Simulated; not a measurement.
# V_F (site 2) (−1) in a 32-atom cell of YF3 (Pnma)

Wanted: the geometry of V_F (site 2) at charge −1 in YF3 (Pnma), and the states that it brings. We take a cell of 32 host atoms with 1 F taken out.

Method: plane-wave PAW DFT, PBEsol; relaxation and single points of a defect supercell at fixed charge in a uniform background.

## 1. Set-up

The cell holds 31 atoms: 8 Y and 23 F. Its edges and angles: a = 8.116 Å, b = 7.692 Å, c = 9.320 Å, α = 56.0°, β = 51.8°, γ = 72.2°. It derives from YF3 (space group Pnma). Nearest the centre at fractional (0.362, 0.260, 0.575): Y5 at 2.28 Å, Y2 at 2.28 Å, Y3 at 2.30 Å, F24 at 2.50 Å, F30 at 2.56 Å, F18 at 2.57 Å, F13 at 2.58 Å, F14 at 2.58 Å. The cell carries charge −1.

As a file:

```xyz
31
Lattice="0.0000 6.8393 4.3693 6.3308 0.0000 4.3693 6.3308 6.8393 0.0000" Properties=species:S:1:pos:R:3 pbc="T T T"
Y    10.3250    5.1295    4.1013
Y     3.9942    5.1295    4.1013
Y     5.5020    8.5492    1.9167
Y     5.5020    8.5492    6.2860
Y     7.1596    5.1295    2.4525
Y     7.1596    5.1295    6.8218
Y     8.6674    8.5492    4.6372
Y     2.3366    8.5492    4.6372
F     1.0449    2.9878    1.6515
F     7.3758    9.8272    6.0207
F     8.4513    3.8515    3.8361
F     2.1205    3.8515    3.8361
F    10.5412    7.2712    4.9024
F     4.2103    7.2712    4.9024
F     5.2859    6.4075    7.0871
F     3.3117    1.7098    2.5755
F     9.6425    8.5492    6.9447
F     6.1846    5.1295    4.7601
F     6.1846   11.9688    4.7601
F     6.4771    1.7098    3.9784
F     6.4771    8.5492    3.9784
F     3.0191    5.1295    1.7938
F     9.3500   11.9688    6.1631
F     7.3758    7.2712    1.6515
F     7.3758    7.2712    6.0207
F     8.4513    6.4075    3.8361
F     2.1205    6.4075    3.8361
F    10.5412    9.8272    4.9024
F     4.2103    9.8272    4.9024
F     5.2859    3.8515    2.7178
F    11.6167   10.6908    7.0871
```

Screening for the image-charge correction: ε∞ = (2.82, 2.74, 2.68), ε0 = (10.04, 9.92, 15.72), from a response run on this crystal (DFPT, PBEsol) at that run's own cell.

The cell's shortest repeat is 7.7 Å.

## 2. Relaxation, PBEsol

The atoms start from small random displacements. Forces are taken at one point at (¼, ¼, ¼). The cell holds 1 electron more than the neutral one, with a uniform background that keeps it neutral on the whole.

Input file qm1.relax/input.yaml:

```yaml
crystal:
  lattice:
    - [0.0, 6.83932998, 4.36925667]
    - [6.33081894, 0.0, 4.36925667]
    - [6.33081894, 6.83932998, 0.0]
  atoms:
    - { symbol: "Y", position: [0.0288841, 0.90979782, 0.7211159] }
    - { symbol: "Y", position: [0.5288841, 0.40979782, 0.2211159] }
    - { symbol: "Y", position: [0.40979782, 0.0288841, 0.84020218] }
    - { symbol: "Y", position: [0.90979782, 0.5288841, 0.34020218] }
    - { symbol: "Y", position: [0.09020218, 0.4711159, 0.65979782] }
    - { symbol: "Y", position: [0.59020218, 0.9711159, 0.15979782] }
    - { symbol: "Y", position: [0.4711159, 0.59020218, 0.7788841] }
    - { symbol: "Y", position: [0.9711159, 0.09020218, 0.2788841] }
    - { symbol: F, position: [0.32488791, 0.05308451, 0.11197118] }
    - { symbol: F, position: [0.82488791, 0.55308451, 0.61197118] }
    - { symbol: F, position: [0.05308451, 0.82488791, 0.51005639] }
    - { symbol: F, position: [0.55308451, 0.32488791, 0.01005639] }
    - { symbol: F, position: [0.26005639, 0.86197118, 0.80308451] }
    - { symbol: F, position: [0.76005639, 0.36197118, 0.30308451] }
    - { symbol: F, position: [0.36197118, 0.26005639, 0.57488791] }
    - { symbol: F, position: [0.86197118, 0.76005639, 0.07488791] }
    - { symbol: F, position: [0.15817318, 0.43127629, 0.09182682] }
    - { symbol: F, position: [0.65817318, 0.93127629, 0.59182682] }
    - { symbol: F, position: [0.43127629, 0.65817318, 0.31872371] }
    - { symbol: F, position: [0.93127629, 0.15817318, 0.81872371] }
    - { symbol: F, position: [0.06872371, 0.84182682, 0.18127629] }
    - { symbol: F, position: [0.56872371, 0.34182682, 0.68127629] }
    - { symbol: F, position: [0.34182682, 0.06872371, 0.40817318] }
    - { symbol: F, position: [0.84182682, 0.56872371, 0.90817318] }
    - { symbol: F, position: [0.13802882, 0.23994361, 0.92511209] }
    - { symbol: F, position: [0.63802882, 0.73994361, 0.42511209] }
    - { symbol: F, position: [0.23994361, 0.63802882, 0.69691549] }
    - { symbol: F, position: [0.73994361, 0.13802882, 0.19691549] }
    - { symbol: F, position: [0.44691549, 0.67511209, 0.98994361] }
    - { symbol: F, position: [0.94691549, 0.17511209, 0.48994361] }
    - { symbol: F, position: [0.17511209, 0.44691549, 0.38802882] }
    - { symbol: F, position: [0.67511209, 0.94691549, 0.88802882] }
  supercell: [1, 1, 1]
  defects: [{ vacancy: 14 }]
total_charge: -1
basis:
  ecutwfc: 420
  xc_grid: 2
hamiltonian:
  xc: pbesol
  pseudopotentials: { kind: paw, paw: { folder: soft_1 }, xc_functional: pbe }
kpoints:
  mp_grid: { grid: [1, 1, 1], shift: [0.25, 0.25, 0.25] }
scf:
  occupations: { method: fixed }
  max_iter: 60
output:
  forces: true
  charged_corrections: { epsilon: [2.82, 2.74, 2.68], static_epsilon: [10.04, 9.92, 15.72] }
relax:
  f_tol: 0.03
  max_steps: 80
  random_displacement: { seed: 9425 }
checkpoint:
  write: "../qm1.relax.run"
  compress: false
  write_wavefunctions: true
  write_every: 100000
```

On the command line:

```
> dft run input.yaml --threads 4 --pin off --max-ram 15073MiB --backend cpu --events-out ev --progress --plain --runs-dir out
```

Numbers of over 12 decimals in the logs are rounded to 6 here.

Output:

```text
[... repeated set-up lines and file paths are left out, and long positions are rounded to six places ...]
Engine: dft, aarch64-unknown-linux-gnu
Pseudopotentials: kind: paw
Pseudopotential: Y, paw, valence charge 11, recommended cutoff 420 eV (normal), soft_1/Y.paw
Pseudopotential: F, paw, valence charge 7, recommended cutoff 420 eV (normal), soft_1/F.paw
Functional definition: PBEsol
  exchange = pbesol_x
  correlation = pbesol_c
Crystal: 31 atoms, lattice volume = 378.365 Å³
Basis set: ecut = 420 eV, 7413 PW (Γ), exchange–correlation on 120×108×128 points (8 copies of the dense FFT grid, shifted against one another)
Bands: 156, of which v1, the nominal top of the filled ones, is band 125 counted from 1 (124 counted from 0)
Symmetry: 1 space group operations
k-points: 1
Non-local potential: Y, projectors of the file, l = 0: 3, l = 1: 2, l = 2: 2, l = 3: 1
Non-local potential: F, projectors of the file, l = 0: 2, l = 1: 2, l = 2: 1
PAW form: soft (Blöchl's): semilocal exchange-correlation on the pseudo side does not see the compensation charge
PAW frozen core: Y, regenerated for the run's functional, and the local potential with it (the file was generated under x = pbe(κ = 0.804, μ = 0.219515), c = pbe(β = 0.066725))
PAW frozen core: F, regenerated for the run's functional, and the local potential with it (the file was generated under x = pbe(κ = 0.804, μ = 0.219515), c = pbe(β = 0.066725))
PAW one-centre angular grid: Y, 590 points (default); XC on 64 Gauss nodes
PAW one-centre angular grid: F, 110 points (default); XC on 64 Gauss nodes
Initial density: superposition of atomic densities (chi_scale 0.1, normalization cell, long waves kept (reshape's long-wave potential 0.15 eV rms))
Initial wavefunctions: pseudopotential atomic-orbital guess
Functional: x = pbesol(κ = 0.804, μ = 0.123457), c = pbesol(β = 0.046)
SCF iter   1: F=—  HF=-48837.279315 eV  |F-HF|=—  |Δ(HF+E_count)|=         —  Δρ=1.28e-1  dr2=5.98e1  ethr=3.10e-3  ⟨swp⟩=5.0  Hψ=459  notcnv=0  defer=28
preconditioner: auto → Resta (q_TF=auto, 2.546 Å⁻¹)  ε∞=4.4  [insulator: Δε(μ)=2.050 eV  Ē_g=15.841 eV  n_scr=102 (ndim 8)  ℏωp=29.2 eV  f_vac=0.000  ε∞_Penn≈4.4]
SCF iter   2: F=—  HF=-48822.682309 eV  |F-HF|=—  |Δ(HF+E_count)|=    1.46e1  Δρ=4.03e-2  dr2=6.60e0  ethr=3.10e-3  ⟨swp⟩=4.0  Hψ=305  notcnv=0  defer=28
SCF iter   3: F=—  HF=-48821.417370 eV  |F-HF|=—  |Δ(HF+E_count)|=    1.26e0  Δρ=1.65e-2  dr2=2.23e0  ethr=2.64e-3  ⟨swp⟩=3.0  Hψ=291  notcnv=0  defer=26
SCF iter   4: F=—  HF=-48820.967472 eV  |F-HF|=—  |Δ(HF+E_count)|=   4.50e-1  Δρ=8.85e-3  dr2=5.74e-1  ethr=8.90e-4  ⟨swp⟩=3.0  Hψ=175  notcnv=0  defer=29
SCF iter   5: F=—  HF=-48820.822952 eV  |F-HF|=—  |Δ(HF+E_count)|=   1.45e-1  Δρ=3.83e-3  dr2=6.43e-2  ethr=2.30e-4  ⟨swp⟩=3.0  Hψ=257  notcnv=0  defer=29
SCF iter   6: F=—  HF=-48820.808138 eV  |F-HF|=—  |Δ(HF+E_count)|=   1.48e-2  Δρ=8.08e-4  dr2=3.54e-3  ethr=2.57e-5  ⟨swp⟩=3.0  Hψ=240  notcnv=0  defer=29
SCF iter   7: F=—  HF=-48820.809229 eV  |F-HF|=—  |Δ(HF+E_count)|=   1.09e-3  Δρ=2.77e-4  dr2=2.18e-4  ethr=1.41e-6  ⟨swp⟩=2.0  Hψ=251  notcnv=0  defer=29
SCF iter   8: F=—  HF=-48820.809247 eV  |F-HF|=—  |Δ(HF+E_count)|=   1.81e-5  Δρ=1.44e-4  dr2=5.13e-5  ethr=8.72e-8  ⟨swp⟩=2.0  Hψ=247  notcnv=0  defer=29
SCF iter   9: F=-48820.809241 eV  HF=-48820.809241 eV  |F-HF|=7.15e-7  |Δ(HF+E_count)|=   6.32e-6  Δρ=3.93e-5  dr2=5.33e-6  ethr=9.00e-9  ⟨swp⟩=4.0  Hψ=478  notcnv=0
SCF 1 converged in 9 iterations: F = -48820.809241 eV  dr2 = 5.33e-6
  greatest PAW one-centre occupation: 0.993 electrons in one spin orbital (limit 2), on the Y atom at site 5 (counted from 0), in its partial waves of l = 0
relax step   1: F+E_penalty+E_count = -48820.80924136 eV  Δ(F+E_penalty+E_count) = +0.000e0 eV  max|allowed force component| = 1.741e0 eV/Å  Δτ_max = 0.0000 Å  (9 SCF iters, dr2 threshold 2.25e-5 eV, accepted)
[... the SCF cycles and remarks between the steps are left out from here to the last step ...]
relax step   2: F+E_penalty+E_count = -48821.42267076 eV  Δ(F+E_penalty+E_count) = -6.134e-1 eV  max|allowed force component| = 6.070e-1 eV/Å  Δτ_max = 0.1950 Å  (6 SCF iters, dr2 threshold 1.00e-4 eV, accepted)
relax step   3: F+E_penalty+E_count = -48821.58395311 eV  Δ(F+E_penalty+E_count) = -1.613e-1 eV  max|allowed force component| = 3.241e-1 eV/Å  Δτ_max = 0.0923 Å  (5 SCF iters, dr2 threshold 2.30e-5 eV, accepted)
relax step   4: F+E_penalty+E_count = -48821.60310191 eV  Δ(F+E_penalty+E_count) = -1.915e-2 eV  max|allowed force component| = 1.306e-1 eV/Å  Δτ_max = 0.0437 Å  (5 SCF iters, dr2 threshold 1.28e-5 eV, accepted)
relax step   5: F+E_penalty+E_count = -48821.61088206 eV  Δ(F+E_penalty+E_count) = -7.780e-3 eV  max|allowed force component| = 1.588e-2 eV/Å  Δτ_max = 0.0240 Å  (5 SCF iters, dr2 threshold 2.77e-6 eV, accepted)
iter 1 solved again at ethr=4.06e-10 eV; its pass at ethr=3.10e-3 eV (dr2=1.02e-6 eV) is discarded
SCF iter   1: F=—  HF=-48821.610883 eV  |F-HF|=—  |Δ(HF+E_count)|=         —  Δρ=1.68e-5  dr2=1.02e-6  ethr=4.06e-10  ⟨swp⟩=1.0  Hψ=382  notcnv=0  defer=26
SCF iter   2: F=—  HF=-48821.610882 eV  |F-HF|=—  |Δ(HF+E_count)|=   6.01e-7  Δρ=9.04e-6  dr2=3.93e-7  ethr=4.06e-10  ⟨swp⟩=2.0  Hψ=200  notcnv=0  defer=26
SCF iter   3: F=—  HF=-48821.610882 eV  |F-HF|=—  |Δ(HF+E_count)|=   9.57e-8  Δρ=6.52e-6  dr2=1.11e-7  ethr=1.57e-10  ⟨swp⟩=2.0  Hψ=199  notcnv=0  defer=26
SCF iter   4: F=-48821.610882 eV  HF=-48821.610882 eV  |F-HF|=5.38e-10  |Δ(HF+E_count)|=   7.71e-9  Δρ=7.65e-7  dr2=1.79e-9  ethr=4.00e-11  ⟨swp⟩=4.0  Hψ=467  notcnv=0
SCF 6 converged in 4 iterations: F = -48821.610882 eV  dr2 = 1.79e-9
relax step   6: F+E_penalty+E_count = -48821.61088225 eV  Δ(F+E_penalty+E_count) = -1.959e-7 eV  max|allowed force component| = 1.590e-2 eV/Å  Δτ_max = 0.0000 Å  (4 SCF iters, accepted)
NSCF: frozen V_eff on 1 k-points
the band table was solved once a step of the walk had ended and its energy, with any forces and stress, was formed, with the checks that follow a solve (734 applications of the Hamiltonian). They found nothing against the state; [...]
SCF converged after 4 iterations
Free energy (F): -48821.610882 eV
Harris-Foulkes:  -48821.610882 eV  (|F-HF|=5.38e-10)
Internal energy: -48821.610882 eV  (E = F + TS)
E sigma→0 (E₀):  -48821.610882 eV
Fermi energy:    11.400100 eV
--- Per-component energies (eV) ---
  E_band       = -1301.112172
  E_kinetic    = 7097.189124
  E_local      = -16310.559376  (includes V_loc(G=0)·N_el)
  E_nonlocal   = 2230.160136
  E_hartree    = 5794.983843
  E_xc         = -3187.814125
  E_vxc        = -3924.316423  (∫ρ·V_xc dr)
  E_paw        = -26665.105357  (= ΣΔE_a)
  E_vpaw       = -1983.569118  (= ΣTr[D̂ρ^β])
  E_aug_tail   = 0.016295  (compensation charges beyond the density's cutoff)
  E_ewald      = -17782.647790
  E_core_change = 2.166368  (= ΣΔE_core)
  E_smearing   = -0.000000  (= −TS)
  E_closure    = 0.000000  (closes the sum)
  E_deformation_potential = -16.722363  (in the stress; not in F)
  Σ components = -48821.610882   (vs F -48821.610882, Δ=0.00e0)
--- Forces (eV/Å), atoms counted from 1 ---
  atom   1  Y     -0.01103736    -0.00455094    -0.01147384
  atom   2  Y     -0.00595804     0.00401391    -0.01324790
  atom   3  Y      0.00208779    -0.00378131     0.00270097
  atom   4  Y     -0.00580895     0.01120579     0.01063586
  atom   5  Y     -0.00878777     0.00539043    -0.01081117
  atom   6  Y      0.01512879     0.00364416    -0.00089078
  atom   7  Y     -0.00292245     0.00523861    -0.00165513
  atom   8  Y     -0.00683748     0.00133891     0.00192465
  atom   9  F      0.00061001     0.00698350     0.00143299
  atom  10  F      0.01015660    -0.00416629    -0.01046256
  atom  11  F      0.00077225    -0.01420622     0.00991349
  atom  12  F      0.00041713    -0.00591737     0.00344876
  atom  13  F      0.00224462     0.00044070     0.00386294
  atom  14  F     -0.00759759     0.00121589     0.00091809
  atom  15  F     -0.00600269    -0.00094793    -0.00424871
  atom  16  F      0.00816565    -0.00125721     0.00298501
  atom  17  F     -0.00829486    -0.00250312    -0.00297569
  atom  18  F     -0.00022989    -0.01480856     0.00911553
  atom  19  F      0.00140607    -0.00064476    -0.00663255
  atom  20  F      0.00595392     0.00581627    -0.00634438
  atom  21  F      0.00418544     0.00796114     0.00037970
  atom  22  F     -0.00929456     0.00412802     0.00881292
  atom  23  F      0.01590396     0.00392456     0.01015311
  atom  24  F     -0.00706157    -0.00037134    -0.00379057
  atom  25  F      0.00918152    -0.00299753     0.00366139
  atom  26  F      0.01227400     0.01423208     0.00399934
  atom  27  F     -0.00221356    -0.00922245    -0.00192324
  atom  28  F      0.00034070    -0.00240621    -0.00533473
  atom  29  F     -0.00053938    -0.00038659    -0.00639832
  atom  30  F     -0.00672294    -0.00829803     0.01333107
  atom  31  F      0.00046367     0.00093527    -0.00110157
  max |Σ_I F_I| component: 1.70e-5 eV/Å
--- Charged-cell corrections in eV (Makov–Payne, q = -1.000 e, ε = [10.040, 9.920, 15.720]) ---
  F (periodic)     = -48821.610882  (uncorrected; the corrections below are reported, never added to it)
  E_corr1          = +0.246170  (monopole, q²α_M/2ε̄L, of the cell on which ε is isotropic)
  F Makov-Payne    = -48821.364713  (F + E_corr1; no measured alignment; for a localised charge, not one spread in a band: unchecked)
  no potential alignment in this run, which stands beside a crystal: run the host's input off dft write-host-input, and read the two finished runs by dft place-levels (neither reads a slab, a wire or a sheet, whose cell leaves a vacuum)
--- Band table (eV) ---
  k-point 0: bands = ["-33.3075", "-33.2876", "-33.2596", "-33.2282", [... 148 left out ...] "15.1447", "15.2370", "15.2748", "15.3697"]
--- Relaxed structure (6 steps of the walk, 6 accepted, 0 SCFs on fresh bases) ---
  F+E_penalty+E_count = -48821.61088225 eV   max|allowed force component| = 1.590e-2 eV/Å
  atoms:
    - { symbol: Y, position: [0.030408, 0.909466, 0.721362] }
    - { symbol: Y, position: [0.519545, 0.402162, 0.238928] }
    - { symbol: Y, position: [0.407311, 0.040901, 0.825609] }
    - { symbol: Y, position: [0.906756, 0.530045, 0.342688] }
    - { symbol: Y, position: [0.098214, 0.464003, 0.659720] }
    - { symbol: Y, position: [0.590498, 0.974262, 0.154228] }
    - { symbol: Y, position: [0.473269, 0.589580, 0.781826] }
    - { symbol: Y, position: [0.972094, 0.089554, 0.279332] }
    - { symbol: F, position: [0.324101, 0.057435, 0.106522] }
    - { symbol: F, position: [0.824708, 0.553191, 0.611902] }
    - { symbol: F, position: [0.056113, 0.826792, 0.507691] }
    - { symbol: F, position: [0.548853, 0.323473, 0.013971] }
    - { symbol: F, position: [0.257649, 0.855551, 0.808103] }
    - { symbol: F, position: [0.759806, 0.360208, 0.306803] }
    - { symbol: F, position: [0.861129, 0.760572, 0.076529] }
    - { symbol: F, position: [0.156209, 0.429902, 0.093944] }
    - { symbol: F, position: [0.660616, 0.927542, 0.590488] }
    - { symbol: F, position: [0.431232, 0.662008, 0.316299] }
    - { symbol: F, position: [0.919418, 0.157453, 0.828331] }
    - { symbol: F, position: [0.059706, 0.843909, 0.184518] }
    - { symbol: F, position: [0.572944, 0.343058, 0.681467] }
    - { symbol: F, position: [0.339699, 0.061217, 0.405303] }
    - { symbol: F, position: [0.845386, 0.569731, 0.912593] }
    - { symbol: F, position: [0.134331, 0.240751, 0.927453] }
    - { symbol: F, position: [0.636363, 0.739246, 0.426073] }
    - { symbol: F, position: [0.243632, 0.636247, 0.697541] }
    - { symbol: F, position: [0.736147, 0.134773, 0.203195] }
    - { symbol: F, position: [0.445665, 0.676672, 0.989555] }
    - { symbol: F, position: [0.947453, 0.175878, 0.489828] }
    - { symbol: F, position: [0.171902, 0.452146, 0.384689] }
    - { symbol: F, position: [0.678741, 0.950774, 0.882647] }
```

Wall time 13 s (4 threads of Arm Neoverse V1, shared host); peak memory 0.7 GiB.

The steps of the relaxation:

```
step  energy less that of the first step (eV)  largest force component (eV/Å)
   1                                   0.0000                          1.7409
   2                                  -0.6134                          0.6070
   3                                  -0.7747                          0.3241
   4                                  -0.7939                          0.1306
   5                                  -0.8016                          0.0159
   6                                  -0.8016                          0.0159
```

The atoms that moved most (Å, from the sites as typed, ahead of the random displacement, the mean shift of all atoms taken out):

```
atom      dx      dy      dz  length
  Y3  -0.021  -0.116   0.046   0.126
  Y2   0.060   0.059  -0.070   0.109
 F22  -0.070  -0.033  -0.038   0.087
  Y5  -0.050   0.055   0.008   0.075
 F19   0.052  -0.014  -0.051   0.074
 F23   0.030   0.055   0.024   0.067
 F20   0.029  -0.039  -0.026   0.055
  F9  -0.012  -0.042   0.020   0.048
```

The relaxed structure:

```xyz
31
Lattice="0.0000 6.8393 4.3693 6.3308 0.0000 4.3693 6.3308 6.8393 0.0000" Properties=species:S:1:pos:R:3 pbc="T T T"
Y    10.3245    5.1416    4.1065
Y     4.0586    5.1874    4.0272
Y     5.4857    8.4323    1.9584
Y     5.5251    8.5454    6.2778
Y     7.1141    5.1838    2.4565
Y     7.1443    5.0934    6.8368
Y     8.6821    8.5840    4.6439
Y     2.3354    8.5589    4.6386
F     1.0380    2.9452    1.6670
F     7.3760    9.8254    6.0204
F     8.4484    3.8560    3.8576
F     2.1363    3.8493    3.8114
F    10.5323    7.2890    4.8639
F     4.2227    7.2949    4.8936
F     5.2995    6.4130    7.0856
F     3.3164    1.7109    2.5609
F     9.6104    8.5567    6.9391
F     6.1935    5.1126    4.7766
F     6.2408   11.9534    4.7051
F     6.5108    1.6703    3.9481
F     6.4861    8.5793    4.0022
F     2.9535    5.0953    1.7517
F     9.3843   12.0234    6.1830
F     7.3957    7.2619    1.6388
F     7.3774    7.2664    6.0104
F     8.4440    6.4370    3.8444
F     2.1396    6.4245    3.8053
F    10.5486    9.8159    4.9038
F     4.2145    9.8300    4.9081
F     5.2978    3.8067    2.7266
F    11.6071   10.6788    7.1198
```

The largest force component ends at 0.0159 eV/Å, within the tolerance of 0.03 eV/Å. The energy fell by 0.80 eV, counted from the randomly displaced start.

The atoms nearest to the centre after the run:

```
atom  distance (Å)
  Y2         2.170
  Y3         2.172
  Y5         2.215
 F24         2.519
 F14         2.579
 F18         2.596
 F30         2.601
 F13         2.626
```

(Continued in part 2 of 2.)

[Logs are printed without paths, hosts, clocks, repeated set-up lines and the standing remarks that a program may print on its own settings, such as how far it seeks lower states.]

[Hosts, paths, dates, database ids (printed as entryN), source tags and the programs' standing remarks are cut or masked in the printed files.]

[A defect's name tells the site on which it was built; relaxed atoms can leave that site.]

[For some hosts the program warned that the k-mesh of the response run may be too coarse for force constants and the static dielectric constant; such warnings are not shown here.]
